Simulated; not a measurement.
Records of electronic-structure calculations.

## Structural relaxation of a frame of liquid methanol from 298 K (180 atoms)

The cell holds 180 atoms: 30 C, 30 O and 120 H. Its edges and angles: a = 11.047 Å, b = 11.761 Å, c = 12.468 Å, α = 90.7°, β = 90.0°, γ = 89.3°. 30 methanol placed at random, at 0.791 g/cm^3; overlaps pushed apart, then 10 ps at 398 K with MMFF94 bonds, angles, torsions, charges and radii (Halgren, J. Comput. Chem. 17, 490 (1996)) in harmonic and 12-6 forms. Snapshot after 20 ps at 298 K and fixed volume. The density is a measured one.; then relaxed.

| Property | Result |
| --- | --- |
| method | Kohn-Sham DFT, r2SCAN+D4, PAW (set soft_2), plane waves |
| program | unnamed code |
| settings of one run | cutoff 500 eV, 1×1×1 k-mesh, fixed occupations, threads 4, repeats 1×1×1 |
| cost | 3 runs, 45 min in all on 4 threads of Arm Neoverse V1, shared host (the runs of this entry) |
| notes | One k-point samples the zone, so gaps and level spacings can miss the band edges. The program’s warnings: xc potential rough in thin density. The highest filled and lowest empty levels differ by 5.46 eV (at Γ alone); a semilocal functional tends to put such gaps too low. In a disordered cell it changes from sample to sample and from frame to frame. |
| energy change in the relaxation | -53.49 meV/atom |
| r.m.s. displacement | 0.829 Å |
| largest displacement | 2.023 Å |
| free energy per atom | -147.3960 eV/atom |
| pressure | 0.01143 GPa |
| r.m.s. force component | 0.00506 eV/Å |
| spacing of highest filled and lowest empty level | 5.461 eV |
| wall time of the 3 DFT runs | 45 min |

Relaxation lowers the energy by 53.5 meV/atom and moves atoms by 0.83 Å r.m.s.; the r.m.s. force component goes from 0.82 to 0.0051 eV/Å, the pressure goes from 0.66 to 0.011 GPa, and the gap from 4.60 to 5.46 eV. Displacements are taken in the final cell, so they leave out its strain. By the final cutoffs no bond was broken or made. The cell shrank by 19.7 % in volume.

[Hosts, paths, dates, database ids (printed as entryN), source tags and the programs' standing remarks are cut or masked in the printed files.]

[The MMFF94 radii named for the starting cell were scaled by 0.96; in molecules described by MMFF94, hydrogen bound to N, O or S took a small fixed 12-6 site in their place.]
